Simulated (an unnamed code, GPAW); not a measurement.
# Cost against accuracy in the optics of TiTe2 (model structure), part 2 of 2

Settings are changed, step by step, from a base run on TiTe2 (model structure). The structure is a model built here, which may or may not match a known phase. The cell is first relaxed with the unnamed code.

GPAW 26.7.0; DFT, PBE, plane-wave PAW (GPAW data sets), scalar-relativistic, RPA, optical limit.

So far. Step 3 (Ground state): There are states at the Fermi level within the smearing, so the occupations stay smeared and the carriers get a Drude term. Step 7 (Tetrahedron sum): The strongest peak, at 7.77 eV before, now lies at 4.16 eV.

**9. Broadening, 0.02 eV**

The broadening is typed; it stands in for lifetimes and for the finite mesh, and it sets peak heights.

df.py reads:

```python
from gpaw.response.df import DielectricFunction

df = DielectricFunction('full.gpw', frequencies={'type': 'nonlinear', 'domega0': 0.03, 'omega2': 8},
                        ecut=50,
                        eta=0.02,
                        nbands=51,
                        truncation='2D',
                        rate=0.2,
                        txt='df.txt')
for direction in ['x']:
    df.get_polarizability(xc='RPA', direction=direction, filename=f'df_{direction}.csv')
```

On the command line:

```
> OMP_NUM_THREADS=1 python df.py
```

Numbers of over 12 decimals in the logs are rounded to 6 here.

The log of the run:

```text
Using integrator: PointIntegrator
NonLinearFrequencyDescriptor(from 0.000 to 76.487 eV, 515 points)
Nonperiodic BCs:  [False False  True]
Using integrator: PointIntegrator
NonLinearFrequencyDescriptor(from 0.000 to 76.487 eV, 515 points)
Nonperiodic BCs:  [False False  True]
Using integrator: PointIntegrator

Calculating chi0 body with:
    Ground state adapter containing:
    Number of spins: 1
    Number of kpoints: 576
    Number of irreducible kpoints: 61
    Number of completely occupied states: 10
    Number of partially occupied states: 13

[...]
Integral kind: spectral function wings

Calculating drude chi0 with:
    Number of frequency points:515
    Plasma frequency decay rate: 0.2 eV

    Ground state adapter containing:
    Number of spins: 1
    Number of kpoints: 576
    Number of irreducible kpoints: 61
    Number of completely occupied states: 10
    Number of partially occupied states: 13

Symmetries of q_c:
    Direct symmetries (Uq -> q): 12
    Indirect symmetries (TUq -> q): 0
In total 12 allowed symmetries.

61 groups of equivalent kpoints. 89.409722% reduction.

Integral kind: intraband
Plasma frequency:
[[1.86-0.j 0.  +0.j 0.  +0.j]
 [0.  +0.j 1.86-0.j 0.  +0.j]
 [0.  +0.j 0.  +0.j 0.  +0.j]]
```

The sum runs over mesh points 0.08 Å⁻¹ apart with no interpolation, so peaks are partly noise of the mesh, and the Drude plasma energy, a sum over the Fermi surface, isn't converged.

The absorbance of the free sheet has structure finer than the step of the table below, so its rows give means over 0.5 eV, whole bins alone (the curve runs from 0.619 to 16.5 eV). Peaks (eV: height): base run 3.18: 13.0, 3.98: 12.8, 7.79: 13.1; broadening, 0.02 eV 0.88: 18.5, 3.18: 17.6, 3.34: 13.1, 3.98: 16.6, 4.20: 15.1, 6.71: 12.8, 7.73: 14.9.

The runs together. The absorbance of the free sheet by photon energy; means over each step:

```csv
photon energy (eV),base run (%),"broadening, 0.02 eV (%)"
1.0,7.29,6.76
1.5,4.84,4.45
2.0,6.07,6.08
2.5,7.03,6.98
3.0,10.4,11.1
3.5,10.6,10.3
4.0,12.0,12.8
4.5,9.52,9.47
5.0,6.41,5.83
5.5,5.72,5.43
6.0,5.53,4.97
6.5,8.96,9.19
7.0,10.6,10.9
7.5,11.6,11.7
8.0,12.3,12.7
8.5,10.6,10.9
9.0,8.84,8.77
9.5,7.26,6.91
10.0,7.18,7.29
10.5,6.20,6.05
11.0,5.91,5.86
11.5,5.36,5.16
12.0,5.56,5.61
12.5,5.13,5.18
13.0,4.40,4.18
13.5,4.36,4.32
14.0,4.24,4.20
14.5,4.20,4.15
15.0,4.24,4.27
15.5,4.08,4.11
16.0,3.55,3.49
```

**10. Coarser mesh, 12×12×1**

The spectrum is a sum over the zone, so the mesh is the first thing to converge.

This step: DFT, PBE, plane-wave PAW (GPAW data sets), scalar-relativistic, bands at fixed density (GPAW 26.7.0).

nscf.py reads:

```python
from ase.dft.bandgap import bandgap
from gpaw import GPAW, FermiDirac

calc = GPAW('gs.gpw').fixed_density(kpts={'size': (12, 12, 1), 'gamma': True}, nbands=57, convergence={'bands': 51},
                                    occupations=FermiDirac(0.05), txt='nscf.txt')
print('gap (eV)', bandgap(calc, output=None)[0])
print('direct gap (eV)', bandgap(calc, direct=True, output=None)[0])
print('top band over the Fermi level (eV)', min(calc.get_eigenvalues(kpt=k)[50] for k in range(len(calc.get_ibz_k_points()))) - calc.get_fermi_level())
calc.write('full.gpw', mode='all')
```

On the command line:

```
> OMP_NUM_THREADS=1 python nscf.py
```

The log of the run:

```text
Diagonalizing LCAO Hamiltonian
Converting LCAO to pw mode
convergence criteria:
- Maximum integral of absolute [eigenst]ate change: 4e-08 eV^2 / valence electron
maximum number of iterations: 150

SCF iterations
|iter     |      energy | eigst |  dens |
|iter:   1||             | +3.50 |       |
|iter:   2||             | +2.10 |       |
|iter:   3||             | +1.19 |       |
[...]
|iter:  14||             | -6.64 |       |
|iter:  15||             | -7.11 |       |
|iter:  16||             | -7.52c|       |
SCF steps: 16
  __  _  _
 | _ |_)|_||  |
 |__||  | ||/\| - 26.7.0

Versions:
  Python: 3.12.14
  ASE:    3.29.0
  Numpy:  2.5.5
  Scipy:  1.18.1
  Libxc:  7.0.0

Input parameters:
  mode=PW(ecut=450.000000),
  convergence={'bands': 51},
  gpts=array([20, 20, 96]),
  kpts=MonkhorstPack(size=(12, 12, 1), gamma=True),
  maxiter=150,
  nbands=57,
  occupations=Occupations(name='fermi-dirac', width=0.05, fixmagmom=False),
  parallel={},
  xc=XC(name='PBE')

--- standard output ---
gap (eV) 0.0
direct gap (eV) 0.0
top band over the Fermi level (eV) 16.940220
```

**11. Dielectric function on the coarser mesh, 12×12×1**

A change of the response mesh tests the sum over the zone.

This step: DFT, PBE, plane-wave PAW (GPAW data sets), scalar-relativistic, RPA, optical limit (GPAW 26.7.0).

df.py, as its differences from that of step 9:

```diff
@@ -4,3 +4,3 @@
                         ecut=50,
-                        eta=0.02,
+                        eta=0.1,
                         nbands=51,
```

On the command line:

```
> OMP_NUM_THREADS=1 python df.py
```

The log of the run:

```text
Using integrator: PointIntegrator
NonLinearFrequencyDescriptor(from 0.000 to 76.487 eV, 515 points)
Nonperiodic BCs:  [False False  True]
Using integrator: PointIntegrator
NonLinearFrequencyDescriptor(from 0.000 to 76.487 eV, 515 points)
Nonperiodic BCs:  [False False  True]
Using integrator: PointIntegrator

Calculating chi0 body with:
    Ground state adapter containing:
    Number of spins: 1
    Number of kpoints: 144
    Number of irreducible kpoints: 19
    Number of completely occupied states: 10
    Number of partially occupied states: 13

[...]
Integral kind: spectral function wings

Calculating drude chi0 with:
    Number of frequency points:515
    Plasma frequency decay rate: 0.2 eV

    Ground state adapter containing:
    Number of spins: 1
    Number of kpoints: 144
    Number of irreducible kpoints: 19
    Number of completely occupied states: 10
    Number of partially occupied states: 13

Symmetries of q_c:
    Direct symmetries (Uq -> q): 12
    Indirect symmetries (TUq -> q): 0
In total 12 allowed symmetries.

19 groups of equivalent kpoints. 86.805556% reduction.

Integral kind: intraband
Plasma frequency:
[[2.26-0.j 0.  +0.j 0.  +0.j]
 [0.  -0.j 2.26-0.j 0.  +0.j]
 [0.  +0.j 0.  +0.j 0.01+0.j]]
```

The sum runs over mesh points 0.16 Å⁻¹ apart with no interpolation, so peaks are partly noise of the mesh, and the Drude plasma energy, a sum over the Fermi surface, isn't converged.

The absorbance of the free sheet has structure finer than the step of the table below, so its rows give means over 0.5 eV, whole bins alone (the curve runs from 0.619 to 16.5 eV). Peaks (eV: height): base run 3.18: 13.0, 3.98: 12.8, 7.79: 13.1; dielectric function on the coarser mesh, 12×12×1 3.26: 13.6, 3.98: 13.4, 6.66: 11.0, 7.21: 12.3, 7.61: 13.4, 7.97: 13.3, 9.82: 8.58.

The runs together. Absorbance of the free sheet against photon energy; means over each step:

```csv
photon energy (eV),base run (%),"dielectric function on the coarser mesh, 12×12×1 (%)"
1.0,7.29,6.27
1.5,4.84,5.23
2.0,6.07,6.17
2.5,7.03,7.26
3.0,10.4,10.4
3.5,10.6,10.7
4.0,12.0,12.1
4.5,9.52,9.60
5.0,6.41,6.74
5.5,5.72,5.22
6.0,5.53,6.07
6.5,8.96,8.98
7.0,10.6,10.8
7.5,11.6,11.3
8.0,12.3,12.4
8.5,10.6,11.3
9.0,8.84,7.59
9.5,7.26,7.44
10.0,7.18,8.01
10.5,6.20,6.28
11.0,5.91,5.01
11.5,5.36,5.82
12.0,5.56,5.58
12.5,5.13,5.12
13.0,4.40,4.44
13.5,4.36,4.18
14.0,4.24,4.25
14.5,4.20,4.82
15.0,4.24,3.79
15.5,4.08,3.66
16.0,3.55,3.98
```

**12. Summary of results**

- strongest absorbance peak: 7.77 eV
- peak absorbance: 13.1 %

In the base run the highest peak of the absorbance, the carriers’ rise at the lowest energies apart, is 13.1 % of normally incident light, at 7.77 eV (E ∥ x, up to 17 eV). The carriers' damping of 0.2 eV is typed, not computed; it shapes the response at the lowest energies. Spin-orbit coupling is left out although heavy atoms are present. The sum runs over mesh points, so small or evenly spaced maxima can still be ripples of the mesh. The curves end at 17 eV, about where the summed bands run out. GPAW gives the polarisability directly, with the Coulomb interaction cut off across the sheet. In this version of GPAW the matrix elements of the optical limit are incomplete, which can lower ε − 1 by up to a tenth where first-row anions or d states rule, and shift it by more in d metals. GPAW's carrier term has the form −ωp²/(ω + i·rate)², which damps like twice the rate and fails at low energy, so the curves leave the lowest energies out.

[Machine, clock and banner lines and Python warnings are left out of the logs.]

[Logs are printed without paths, hosts, clocks, repeated set-up lines and the standing remarks that a program may print on its own settings, such as how far it seeks lower states.]

[Hosts, paths, dates, database ids (printed as entryN), source tags and the programs' standing remarks are cut or masked in the printed files.]
